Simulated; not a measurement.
Planning a GW calculation on LiBH4 (Ama2).

```cif
data_structure
_symmetry_space_group_name_H-M 'P 1'
_symmetry_Int_Tables_number 1
_cell_length_a 6.3952
_cell_length_b 3.9636
_cell_length_c 3.9636
_cell_angle_alpha 90.539
_cell_angle_beta 90.000
_cell_angle_gamma 90.000
_cell_volume 100.47
loop_
_atom_site_label
_atom_site_type_symbol
_atom_site_fract_x
_atom_site_fract_y
_atom_site_fract_z
_atom_site_occupancy
Li1 Li 0.50000 0.00548 0.00548 1
Li2 Li 0.00000 0.00548 0.00548 1
B3 B 0.75000 0.51475 0.98126 1
B4 B 0.25000 0.98126 0.51475 1
H5 H 0.59484 0.52733 0.16323 1
H6 H 0.40516 0.16323 0.52733 1
H7 H 0.90516 0.52733 0.16323 1
H8 H 0.09484 0.16323 0.52733 1
H9 H 0.75000 0.73891 0.77324 1
H10 H 0.25000 0.77324 0.73891 1
H11 H 0.75000 0.25641 0.81095 1
H12 H 0.25000 0.81095 0.25641 1
```

The cell and positions are those that the Materials Project relaxed with its own functionals (PBE, PBE+U or r2SCAN), kept fixed. PAW set soft_2, made with PBE.

Runs so far (start PBE, default PAW files, 2×4×4 mesh). Times are wall times on 1 × NVIDIA H100 80GB HBM3 (shared by 3 runs) with 3 threads of AMD EPYC 7R13 (Zen 3), shared host, good to a factor of about two.

```tsv
bands summed	cutoff (eV)	gap on the mesh (eV)	time
78	45	7.652	9.1 s
204	90	7.911	12 s
```

**Question.** What should the next rung give, with 429 bands and screening to 150 eV, and where is the limit?

The error falls about as one over the bands when the cutoff rises with them. A line through the two highest rungs given predicts 7.995 eV; the run gave 8.097 eV, a miss of 0.102 eV, so the law fails here: the steps don't follow it yet. The two highest rungs put the limit near 8.266 eV, the pair below near 8.071 eV; neither can be trusted until a further rung is run.

Gaps are over the mesh's points; an edge off the mesh would be missed. Limits: not at the basis limit; coarse k mesh.

[Paths, hosts, dates, memory and timing lines, banners, echoed tables and standing remarks are left out of the program output.]

[Logs are printed without paths, hosts, clocks, repeated set-up lines and the standing remarks that a program may print on its own settings, such as how far it seeks lower states.]

[Runs of the session that timed out or met a known fault of the program may be left out.]

[Cells called generated may have been cut or substituted from an entry of the Crystallography Open Database or the Materials Project.]

[Hosts, paths, dates, database ids (printed as entryN), source tags and the programs' standing remarks are cut or masked in the printed files.]
